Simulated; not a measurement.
## A low-energy model for TaS2 (P-3m1): bands, U and J

Wanted: the parameters of a Hubbard-Kanamori model for TaS2 (P-3m1).

Main program and level: unnamed code; non-magnetic LDA, then constrained RPA, plane waves, PAW.

This is a report of a sequence of runs, with most program output left out.

## Step 1: Starting point

Symmetry: P-3m1, No. 164, trigonal system. Conventional cell: a = 3.350 Å, b = 3.350 Å, c = 5.860 Å, α = 90.00°, β = 90.00°, γ = 120.00°. Ta has 6 S at 2.43 Å nearest. Nearest to S lie 3 Ta at 2.43 Å. Farther neighbours and most contacts between anions are not listed.

The cell and positions come from the Crystallography Open Database and are kept as given unless a step says otherwise. The program's search for lower electronic states was switched off, so nothing shows that the state found is the lowest. Spin-orbit coupling is left out unless a step names it. The default PAW set here is soft_2. Its files were made with PBE.

## Step 2: LDA bands and orbital weights

This step: DFT, LDA, plane waves, PAW.

File input.yaml:

```yaml
crystal:
  lattice:
    - [2.36880772, -2.36880772, 0.0]
    - [-2.36880772, 0.0, -2.36880772]
    - [3.38327258, 3.38327258, -3.38327258]
  atoms:
    - { symbol: Ta, position: [0.0, 0.0, 0.0] }
    - { symbol: S, position: [0.3333333333, 0.6666666667, 0.25] }
    - { symbol: S, position: [0.6666666667, 0.3333333333, 0.75] }
kpoints:
  mp_grid: { grid: [12, 12, 4] }
  band_path:
    path:
      - [[0.0, 0.0, 0.0], [0.5, 0.0, 0.0], [0.33333333, 0.33333333, 0.0], [0.0, 0.0, 0.0], [0.0, 0.0, 0.5], [0.5, 0.0, 0.5], [0.33333333, 0.33333333, 0.5], [0.0, 0.0, 0.5]]
      - [[0.5, 0.0, 0.5], [0.5, 0.0, 0.0]]
      - [[0.33333333, 0.33333333, 0.5], [0.33333333, 0.33333333, 0.0]]
    npoints: 10
hamiltonian:
  xc: lda
scf:
  occupations: { method: gaussian, width: 0.08 }
  n_extra_bands: 19
  max_iter: 150
  lower_state_search: "off"
output:
  eigenvalues: true
  fatbands: true
  write_density: true
  write_potential: true
  elf: true
  volumetric_format: npy
```

Command:

```
> dft run input.yaml --threads 4 --pin off --max-ram 14745MiB --backend cpu --events-out ev --progress --plain --runs-dir out
```

It took 2.9 s on 4 threads of Arm Neoverse V1, shared host; peak memory 0.4 GiB; 11 s of CPU time.

The electronic bands at the labelled points (eV, zero at the Fermi level):

| point | band 10 | band 11 | band 12 | band 13 | band 14 | band 15 | band 16 | band 17 |
| --- | --- | --- | --- | --- | --- | --- | --- | --- |
| Γ | -1.27 | -0.73 | -0.73 | -0.01 | -0.01 | 0.23 | 4.09 | 4.09 |
| halfway | -3.92 | -2.16 | -1.74 | -0.44 | 1.56 | 1.57 | 4.28 | 4.40 |
| M | -4.07 | -3.42 | -2.21 | -0.81 | 2.39 | 2.94 | 4.39 | 5.21 |
| halfway | -3.86 | -3.77 | -3.13 | 0.43 | 2.24 | 2.46 | 4.17 | 4.54 |
| K | -3.76 | -3.76 | -3.13 | 1.11 | 2.12 | 2.12 | 4.12 | 4.12 |
| halfway | -3.69 | -3.22 | -1.81 | 0.12 | 1.19 | 2.24 | 3.53 | 5.23 |
| Γ | -1.27 | -0.73 | -0.73 | -0.01 | -0.01 | 0.23 | 4.09 | 4.09 |
| halfway | -2.47 | -0.80 | -0.80 | -0.02 | -0.02 | 0.91 | 4.30 | 4.30 |
| A | -3.58 | -0.87 | -0.87 | -0.04 | -0.04 | 1.24 | 4.52 | 4.52 |
| halfway | -3.96 | -2.32 | -2.12 | -0.45 | 1.68 | 2.20 | 3.67 | 4.24 |
| L | -4.20 | -2.17 | -1.92 | -1.27 | 2.39 | 2.93 | 4.32 | 4.50 |
| halfway | -4.12 | -3.37 | -2.58 | -0.16 | 2.12 | 2.39 | 3.95 | 5.62 |
| H | -3.76 | -3.49 | -3.49 | 1.20 | 1.42 | 1.42 | 5.06 | 5.06 |
| halfway | -3.46 | -3.33 | -2.18 | 0.53 | 0.72 | 2.64 | 3.56 | 4.15 |
| A | -3.58 | -0.87 | -0.87 | -0.04 | -0.04 | 1.24 | 4.52 | 4.52 |
| jump to L | -4.20 | -2.17 | -1.92 | -1.27 | 2.39 | 2.93 | 4.32 | 4.50 |
| halfway | -4.14 | -2.86 | -2.06 | -0.95 | 2.39 | 2.93 | 4.26 | 4.83 |
| M | -4.07 | -3.42 | -2.21 | -0.81 | 2.39 | 2.94 | 4.39 | 5.21 |
| jump to H | -3.76 | -3.49 | -3.49 | 1.20 | 1.42 | 1.42 | 5.06 | 5.06 |
| halfway | -3.62 | -3.62 | -3.43 | 1.16 | 1.73 | 1.73 | 4.60 | 4.60 |
| K | -3.76 | -3.76 | -3.13 | 1.11 | 2.12 | 2.12 | 4.12 | 4.12 |

Of the projections kept (Ta 5d, S 3p), the largest for each band there; the rest of the weight can lie on other orbitals:

```csv
point,band 10,band 11,band 12,band 13,band 14,band 15,band 16,band 17
Γ,S 3p 0.97,S 3p 0.98,S 3p 0.98,Ta 5d 0.95,Ta 5d 0.95,Ta 5d 0.64,S 3p 0.52,S 3p 0.52
M,S 3p 0.54,S 3p 0.96,S 3p 0.97,Ta 5d 0.63,Ta 5d 0.99,Ta 5d 0.79,S 3p 0.21,Ta 5d 0.50
K,S 3p 0.69,S 3p 0.69,S 3p 0.96,Ta 5d 0.83,Ta 5d 0.64,Ta 5d 0.64,Ta 5d 0.49,Ta 5d 0.49
Γ,S 3p 0.97,S 3p 0.98,S 3p 0.98,Ta 5d 0.95,Ta 5d 0.95,Ta 5d 0.64,S 3p 0.52,S 3p 0.52
A,S 3p 0.98,S 3p 0.99,S 3p 0.99,Ta 5d 0.95,Ta 5d 0.95,Ta 5d 0.59,S 3p 0.53,S 3p 0.53
L,S 3p 0.56,S 3p 0.94,S 3p 0.96,Ta 5d 0.70,Ta 5d 0.99,Ta 5d 0.81,S 3p 0.01,Ta 5d 0.50
```

Valence density in the ac plane at fractional y = 0.000, with atoms of Ta within 0.2 Å of it. It is the smooth field of the valence electrons, not physical close to the nuclei.

Values in e/Å³, 24 rows by 14 columns, each cell a mean:
```
4.0 4.3 3.7 1.9 0.6 0.3 0.2 0.2 0.2 0.3 0.8 2.2 3.9 4.3
4.1 3.7 2.6 1.3 0.5 0.3 0.3 0.3 0.3 0.3 0.6 1.5 2.8 3.9
2.4 2.0 1.3 0.7 0.4 0.4 0.3 0.3 0.3 0.4 0.4 0.8 1.4 2.1
0.8 0.7 0.5 0.4 0.4 0.4 0.4 0.4 0.4 0.4 0.4 0.4 0.6 0.8
0.3 0.3 0.3 0.3 0.4 0.4 0.5 0.5 0.5 0.4 0.3 0.3 0.3 0.3
0.2 0.2 0.2 0.2 0.3 0.4 0.5 0.5 0.5 0.4 0.3 0.2 0.2 0.2
0.1 0.1 0.1 0.2 0.3 0.4 0.4 0.5 0.4 0.3 0.3 0.2 0.1 0.1
0.1 0.1 0.1 0.1 0.2 0.3 0.3 0.3 0.3 0.3 0.2 0.1 0.1 0.1
0.0 0.0 0.1 0.1 0.1 0.2 0.2 0.2 0.2 0.2 0.1 0.1 0.1 0.0
0.0 0.0 0.0 0.1 0.1 0.1 0.1 0.1 0.1 0.1 0.1 0.1 0.0 0.0
0.0 0.0 0.0 0.0 0.0 0.1 0.1 0.1 0.1 0.1 0.0 0.0 0.0 0.0
0.0 0.0 0.0 0.0 0.0 0.1 0.1 0.1 0.1 0.0 0.0 0.0 0.0 0.0
0.0 0.0 0.0 0.0 0.0 0.1 0.1 0.1 0.1 0.1 0.0 0.0 0.0 0.0
0.0 0.0 0.0 0.1 0.1 0.1 0.1 0.1 0.1 0.1 0.1 0.0 0.0 0.0
0.0 0.0 0.1 0.1 0.1 0.2 0.2 0.2 0.2 0.1 0.1 0.1 0.1 0.0
0.1 0.1 0.1 0.1 0.2 0.2 0.3 0.3 0.3 0.2 0.2 0.1 0.1 0.1
0.1 0.1 0.1 0.2 0.3 0.3 0.4 0.4 0.4 0.3 0.2 0.2 0.1 0.1
0.1 0.2 0.2 0.2 0.3 0.4 0.5 0.5 0.5 0.4 0.3 0.2 0.2 0.2
0.2 0.2 0.3 0.3 0.4 0.4 0.5 0.5 0.5 0.4 0.3 0.3 0.2 0.2
0.6 0.5 0.4 0.4 0.4 0.4 0.4 0.5 0.4 0.4 0.4 0.4 0.4 0.5
2.1 1.7 1.1 0.6 0.4 0.4 0.4 0.4 0.4 0.4 0.4 0.7 1.2 1.8
3.9 3.5 2.4 1.2 0.5 0.3 0.3 0.3 0.3 0.3 0.6 1.3 2.6 3.6
4.2 4.3 3.5 1.8 0.6 0.3 0.2 0.2 0.2 0.3 0.8 2.1 3.8 4.3
3.4 4.2 3.9 2.2 0.7 0.3 0.2 0.2 0.2 0.3 0.9 2.5 4.1 4.0
```
Columns run along a (3.4 Å), rows up along c (5.9 Å). Atoms in or near the plane, at fractional coordinates: Ta at (0.00, 0.00).

ELF in the ac plane at fractional y = 0.000, with atoms of Ta within 0.2 Å of it. It is the smooth field of the valence electrons, not physical close to the nuclei.

Values, 24 rows by 14 columns, each cell a mean:
```
0.23 0.47 0.69 0.58 0.24 0.17 0.27 0.32 0.26 0.16 0.30 0.62 0.68 0.42
0.62 0.68 0.66 0.44 0.21 0.27 0.41 0.46 0.40 0.24 0.24 0.48 0.68 0.67
0.64 0.59 0.45 0.27 0.26 0.45 0.58 0.62 0.57 0.40 0.25 0.30 0.48 0.61
0.33 0.28 0.22 0.24 0.42 0.62 0.70 0.71 0.69 0.59 0.38 0.23 0.23 0.29
0.13 0.15 0.22 0.38 0.59 0.72 0.76 0.76 0.76 0.70 0.56 0.35 0.20 0.14
0.14 0.17 0.27 0.45 0.64 0.74 0.77 0.77 0.77 0.73 0.61 0.42 0.25 0.16
0.13 0.16 0.26 0.44 0.62 0.73 0.76 0.77 0.76 0.71 0.59 0.41 0.24 0.15
0.09 0.12 0.20 0.36 0.56 0.69 0.74 0.76 0.74 0.67 0.52 0.33 0.18 0.11
0.05 0.06 0.11 0.23 0.41 0.58 0.65 0.67 0.65 0.54 0.38 0.21 0.10 0.06
0.02 0.03 0.06 0.12 0.23 0.35 0.43 0.45 0.42 0.33 0.21 0.11 0.05 0.03
0.01 0.01 0.02 0.05 0.08 0.13 0.16 0.17 0.15 0.12 0.08 0.04 0.02 0.01
0.01 0.01 0.01 0.02 0.03 0.05 0.06 0.06 0.06 0.05 0.03 0.02 0.01 0.01
0.01 0.01 0.02 0.04 0.07 0.10 0.12 0.13 0.12 0.09 0.06 0.03 0.02 0.01
0.02 0.03 0.05 0.10 0.20 0.31 0.37 0.39 0.37 0.28 0.18 0.09 0.05 0.03
0.04 0.06 0.10 0.21 0.38 0.54 0.62 0.64 0.61 0.51 0.35 0.19 0.09 0.05
0.08 0.10 0.17 0.32 0.52 0.67 0.73 0.74 0.72 0.64 0.49 0.30 0.16 0.10
0.13 0.16 0.25 0.43 0.62 0.73 0.76 0.77 0.76 0.71 0.58 0.40 0.23 0.15
0.14 0.17 0.27 0.46 0.64 0.74 0.77 0.77 0.77 0.73 0.61 0.42 0.25 0.16
0.13 0.15 0.23 0.40 0.61 0.73 0.76 0.76 0.76 0.71 0.57 0.37 0.21 0.14
0.23 0.21 0.19 0.27 0.48 0.66 0.72 0.73 0.72 0.63 0.44 0.25 0.19 0.21
0.61 0.56 0.40 0.25 0.28 0.48 0.61 0.64 0.60 0.43 0.26 0.27 0.43 0.57
0.66 0.69 0.64 0.41 0.21 0.29 0.44 0.49 0.43 0.26 0.23 0.45 0.66 0.69
0.31 0.52 0.69 0.56 0.23 0.18 0.29 0.34 0.28 0.17 0.29 0.60 0.69 0.48
0.05 0.31 0.66 0.62 0.27 0.14 0.23 0.27 0.21 0.14 0.33 0.65 0.63 0.24
```
Columns run along a (3.4 Å), rows up along c (5.9 Å). Atoms in or near the plane, at fractional coordinates: Ta at (0.00, 0.00).

## Step 3: Constrained RPA: Ta t2g, bands v1 to c2, 6×6×4 mesh, medium accuracy

Constrained RPA screens the interaction with every transition except those inside the target bands, which a later many-body model would treat itself.

This step: constrained RPA on LDA, plane waves, PAW.

input.yaml, the sections that differ from step 2:

```yaml
kpoints:
  mp_grid: { grid: [12, 12, 4] }
output:
  crpa:
    kmesh: [6, 6, 4]
    target_bands: [v1, c2]
    projections: [{ species: Ta, l: d, shell: 5, orbitals: [dxz, dyz, dxy] }]
  local_orbitals:
    kmesh: [6, 6, 4]
    orbitals: [{ species: Ta, l: d, shell: 5, orbitals: [dxz, dyz, dxy] }]
    window: { bands: [v1, c2] }
    seedname: lo
# crystal, hamiltonian, scf: as in step 2
```

The job ended after 95 s (4 threads; peak memory 0.56 GiB).

Numbers from this step:

| Item | Value |
| --- | --- |
| U | 1.522 eV |
| U prime (inter-orbital) | 1.099 eV |
| J | 0.1929 eV |
| bare V | 8.503 eV |
| bare J | 0.2775 eV |
| stated bound on U | 0.001597 eV |
| U over bare V | 0.1789 |
| electrons in the window | 1.000 |
| head of the constrained inverse dielectric matrix | 0.08801 |
| least eigenvalue of the projection's overlap | 0.4807 |
| target functions | 3 |
| bands in the sums | 30 |
| r.m.s. miss of the model bands | 0.04343 eV |
| width of the target bands | 4.205 eV |
| weight of the projected orbitals in the window | 0.7429 |

On the Ta t2g shell, screening brings the on-site interaction from 8.5 eV down to U = 1.52 eV.

Kanamori averages over each shell's functions. Crpa shells, by row:

```
site  element  shell  orbitals  U (eV)  U' (eV)  J (eV)  bare V (eV)  bare V' (eV)  bare J (eV)  bound on U (eV)
   1       Ta     5D         3   1.522    1.099  0.1929        8.503         7.826       0.2775         0.001597
```

Density-density elements U_iijj, eV. U matrix, by row:

| orbital | Ta1 dxz | Ta1 dyz | Ta1 dxy |
| --- | --- | --- | --- |
| Ta1 dxz | 1.522 | 1.099 | 1.099 |
| Ta1 dyz | 1.099 | 1.522 | 1.099 |
| Ta1 dxy | 1.099 | 1.099 | 1.522 |

Exchange elements U_ijji, eV. J matrix, by row:

| orbital | Ta1 dxz | Ta1 dyz | Ta1 dxy |
| --- | --- | --- | --- |
| Ta1 dxz | - | 0.193 | 0.193 |
| Ta1 dyz | 0.193 | - | 0.193 |
| Ta1 dxy | 0.193 | 0.193 | - |

Projected local orbitals of the target window. The electronic bands at the labelled points (eV, zero at the Fermi level; # counts the bands kept):

```csv
point,#1,#2,#3
Γ,-0.01,-0.01,0.23
halfway,-0.43,1.61,1.63
M,-0.81,2.39,2.94
halfway,0.48,2.19,2.51
K,1.11,2.12,2.12
halfway,0.12,1.19,2.24
Γ,-0.01,-0.01,0.23
halfway,-0.02,-0.02,0.91
A,-0.04,-0.04,1.24
halfway,-0.45,1.71,2.26
L,-1.27,2.39,2.93
halfway,-0.14,2.10,2.38
H,1.20,1.42,1.42
halfway,0.53,0.72,2.64
A,-0.04,-0.04,1.24
jump to L,-1.27,2.39,2.93
halfway,-0.95,2.39,2.93
M,-0.81,2.39,2.94
jump to H,1.20,1.42,1.42
halfway,1.16,1.73,1.73
K,1.11,2.12,2.12
```

The same for Kohn-Sham, solved directly:

```
point     #1     #2    #3
    Γ  -0.01  -0.01  0.23
    M  -0.81   2.39  2.94
    K   1.11   2.12  2.12
    Γ  -0.01  -0.01  0.23
    A  -0.04  -0.04  1.24
    L  -1.27   2.39  2.93
    H   1.20   1.42  1.42
    A  -0.04  -0.04  1.24
    L  -1.27   2.39  2.93
    M  -0.81   2.39  2.94
    H   1.20   1.42  1.42
    K   1.11   2.12  2.12
```

Onsite levels, by row:

| orbital | level less Fermi level (eV) |
| --- | --- |
| Ta1 dxz | 1.271 |
| Ta1 dyz | 1.271 |
| Ta1 dxy | 1.271 |

Largest distinct elements between sites. Hoppings, by row:

| from | to | cell | distance (Å) | t (eV) |
| --- | --- | --- | --- | --- |
| Ta1 dyz | Ta1 dyz | -1 -1 0 | 3.35 | -0.7008 |
| Ta1 dxy | Ta1 dxy | -1 -1 0 | 3.35 | 0.1741 |
| Ta1 dxy | Ta1 dxz | -1 -1 0 | 3.35 | -0.1054 |
| Ta1 dxz | Ta1 dxz | 0 -2 0 | 6.7 | -0.0725 |
| Ta1 dyz | Ta1 dyz | -1 0 1 | 6.75 | -0.0722 |
| Ta1 dyz | Ta1 dyz | 3 3 0 | 10.05 | -0.0575 |
| Ta1 dxz | Ta1 dyz | 0 0 -1 | 5.86 | -0.0558 |
| Ta1 dxy | Ta1 dyz | 2 1 0 | 5.802 | 0.0466 |
| Ta1 dxz | Ta1 dxy | 0 1 -1 | 6.75 | 0.0338 |
| Ta1 dxz | Ta1 dyz | -3 -2 0 | 8.863 | 0.0229 |
| Ta1 dxy | Ta1 dxz | -2 -2 0 | 6.7 | 0.0203 |
| Ta1 dyz | Ta1 dxz | 0 -2 -1 | 8.901 | 0.0179 |

## Step 4: Constrained RPA: Ta t2g + anion p, bands v7 to c2, 6×6×4 mesh, medium accuracy

input.yaml, the sections that differ from step 3:

```yaml
output:
  crpa:
    kmesh: [6, 6, 4]
    target_bands: [v7, c2]
    projections:
      - { species: Ta, l: d, shell: 5, orbitals: [dxz, dyz, dxy] }
      - { species: S, l: p, shell: 3 }
  local_orbitals:
    kmesh: [6, 6, 4]
    orbitals:
      - { species: Ta, l: d, shell: 5, orbitals: [dxz, dyz, dxy] }
      - { species: S, l: p, shell: 3 }
    window: { bands: [v7, c2] }
    seedname: lo
# crystal, kpoints, hamiltonian, scf: as in step 3
```

It took 17 min on 4 threads; peak memory 0.66 GiB; 67 min of CPU time.

This step gave:

```
U                                                 : 3.710 eV
U prime (inter-orbital)                           : 2.995 eV
J                                                 : 0.3366 eV
bare V                                            : 11.38 eV
bare J                                            : 0.4533 eV
stated bound on U                                 : 0.004533 eV
U over bare V                                     : 0.3260
electrons in the window                           : 13.00
head of the constrained inverse dielectric matrix : 0.2486
least eigenvalue of the projection's overlap      : 0.4496
target functions                                  : 9
bands in the sums                                 : 30
r.m.s. miss of the model bands                    : 0.01799 eV
width of the target bands                         : 10.01 eV
weight of the projected orbitals in the window    : 0.9348
```

On the Ta t2g shell, screening brings the on-site interaction from 11.4 eV down to U = 3.71 eV.

Kanamori averages over each shell's functions. Crpa shells, by row:

| site | element | shell | orbitals | U (eV) | U' (eV) | J (eV) | bare V (eV) | bare V' (eV) | bare J (eV) | bound on U (eV) |
| --- | --- | --- | --- | --- | --- | --- | --- | --- | --- | --- |
| 1 | Ta | 5D | 3 | 3.71 | 2.995 | 0.3366 | 11.38 | 10.41 | 0.4533 | 0.004533 |
| 2 | S | 3P | 3 | 4.147 | 3.226 | 0.3897 | 11.81 | 10.33 | 0.6252 | 0.005278 |
| 3 | S | 3P | 3 | 4.147 | 3.226 | 0.3897 | 11.81 | 10.33 | 0.6252 | 0.005279 |

Projected local orbitals of the target window. The electronic bands at the labelled points (eV, zero at the Fermi level; # counts the bands kept):

| point | #4 | #5 | #6 | #7 | #8 | #9 |
| --- | --- | --- | --- | --- | --- | --- |
| Γ | -1.27 | -0.73 | -0.73 | -0.01 | -0.01 | 0.23 |
| halfway | -3.93 | -2.15 | -1.73 | -0.44 | 1.58 | 1.59 |
| M | -4.07 | -3.42 | -2.21 | -0.81 | 2.39 | 2.94 |
| halfway | -3.88 | -3.73 | -3.10 | 0.46 | 2.16 | 2.51 |
| K | -3.76 | -3.76 | -3.13 | 1.11 | 2.12 | 2.12 |
| halfway | -3.69 | -3.22 | -1.81 | 0.12 | 1.19 | 2.24 |
| Γ | -1.27 | -0.73 | -0.73 | -0.01 | -0.01 | 0.23 |
| halfway | -2.47 | -0.80 | -0.80 | -0.02 | -0.02 | 0.91 |
| A | -3.58 | -0.87 | -0.87 | -0.04 | -0.04 | 1.24 |
| halfway | -3.91 | -2.33 | -2.16 | -0.45 | 1.69 | 2.21 |
| L | -4.20 | -2.17 | -1.92 | -1.27 | 2.39 | 2.93 |
| halfway | -4.10 | -3.39 | -2.60 | -0.16 | 2.11 | 2.39 |
| H | -3.76 | -3.49 | -3.49 | 1.20 | 1.42 | 1.42 |
| halfway | -3.46 | -3.33 | -2.18 | 0.53 | 0.72 | 2.64 |
| A | -3.58 | -0.87 | -0.87 | -0.04 | -0.04 | 1.24 |
| jump to L | -4.20 | -2.17 | -1.92 | -1.27 | 2.39 | 2.93 |
| halfway | -4.14 | -2.86 | -2.06 | -0.95 | 2.39 | 2.93 |
| M | -4.07 | -3.42 | -2.21 | -0.81 | 2.39 | 2.94 |
| jump to H | -3.76 | -3.49 | -3.49 | 1.20 | 1.42 | 1.42 |
| halfway | -3.62 | -3.62 | -3.43 | 1.16 | 1.73 | 1.73 |
| K | -3.76 | -3.76 | -3.13 | 1.11 | 2.12 | 2.12 |

The same for Kohn-Sham, solved directly:

```
point     #4     #5     #6     #7     #8    #9
    Γ  -1.27  -0.73  -0.73  -0.01  -0.01  0.23
    M  -4.07  -3.42  -2.21  -0.81   2.39  2.94
    K  -3.76  -3.76  -3.13   1.11   2.12  2.12
    Γ  -1.27  -0.73  -0.73  -0.01  -0.01  0.23
    A  -3.58  -0.87  -0.87  -0.04  -0.04  1.24
    L  -4.20  -2.17  -1.92  -1.27   2.39  2.93
    H  -3.76  -3.49  -3.49   1.20   1.42  1.42
    A  -3.58  -0.87  -0.87  -0.04  -0.04  1.24
    L  -4.20  -2.17  -1.92  -1.27   2.39  2.93
    M  -4.07  -3.42  -2.21  -0.81   2.39  2.94
    H  -3.76  -3.49  -3.49   1.20   1.42  1.42
    K  -3.76  -3.76  -3.13   1.11   2.12  2.12
```

Onsite levels, by row:

| orbital | level less Fermi level (eV) |
| --- | --- |
| Ta1 dxz | -0.1978 |
| Ta1 dyz | -0.1978 |
| Ta1 dxy | -0.1978 |
| S2 pz | -3.372 |
| S2 px | -3.372 |
| S2 py | -3.372 |
| S3 pz | -3.372 |
| S3 px | -3.372 |
| S3 py | -3.372 |

Largest distinct elements between sites. Hoppings, by row:

```csv
from,to,cell,distance (Å),t (eV)
S2 pz,Ta1 dyz,1 1 0,2.426,-1.208
S2 px,S3 px,-1 1 -1,4.853,0.9398
Ta1 dxz,Ta1 dxz,0 -1 0,3.35,-0.8976
S3 py,S2 py,1 0 0,3.511,0.3188
S2 pz,S2 pz,0 1 0,3.35,0.2533
Ta1 dxy,Ta1 dxy,0 1 0,3.35,0.2453
Ta1 dyz,Ta1 dxz,1 0 0,3.35,-0.2407
S2 px,S3 px,0 1 -1,3.511,0.2251
S3 px,S3 pz,0 1 0,3.35,0.21
S3 pz,S3 px,0 1 0,3.35,0.1712
Ta1 dxy,Ta1 dxy,-2 0 0,6.7,0.1403
S3 py,S2 py,1 -1 1,4.853,-0.1314
```

## Step 5: The windows together

Times are wall times on 4 threads of Arm Neoverse V1, shared host, good to a factor of about two.

```csv
target,bands,functions,width (eV),bare V (eV),U (eV),U′ (eV),J (eV),U/V,time
Ta t2g,v1–c2,3,4.21,8.50,1.52,1.10,0.19,0.18,95 s
Ta t2g + anion p,v7–c2,9,10.01,11.38,3.71,3.00,0.34,0.33,17 min
```

## Step 6: What came out

```
Ta t2g           : U 1.52 eV, U′ 1.10 eV, J 0.19 eV, bare V 8.5 eV
Ta t2g + anion p : U 3.71 eV, U′ 3.00 eV, J 0.34 eV, bare V 11.4 eV
method           : constrained RPA on non-magnetic LDA, 6×6×4 mesh, static; search for lower states off
```

What this shows: For Ta t2g, screening cuts the on-site interaction from 8.50 eV to 1.52 eV. U − 2J differs from U′ by +0.04 eV, so the Kanamori relation holds well. U is 0.36 times the width of the target bands. With the window Ta t2g + anion p U becomes 3.71 eV and the bare V 11.38 eV, so U/V goes from 0.18 to 0.33. The parent state is non-magnetic and the interaction static (zero frequency); U depends on the window and the orbitals, so it belongs to this model alone. The bands cross the Fermi level under this constraint, which need not be the crystal's state: magnetic order, correlation or a lattice distortion may open a gap. Spin-orbit coupling, which is strong for atoms this heavy, is left out. A window that holds the anion p bands defines a model with explicit ligands; its U belongs to that model and is not the U of DFT+U.

[Paths, hosts, dates, memory and timing lines, banners, echoed tables and standing remarks are left out of the program output.]

[Logs are printed without paths, hosts, clocks, repeated set-up lines and the standing remarks that a program may print on its own settings, such as how far it seeks lower states.]

[Runs of the session that timed out or met a known fault of the program may be left out.]

[Hosts, paths, dates, database ids (printed as entryN), source tags and the programs' standing remarks are cut or masked in the printed files.]
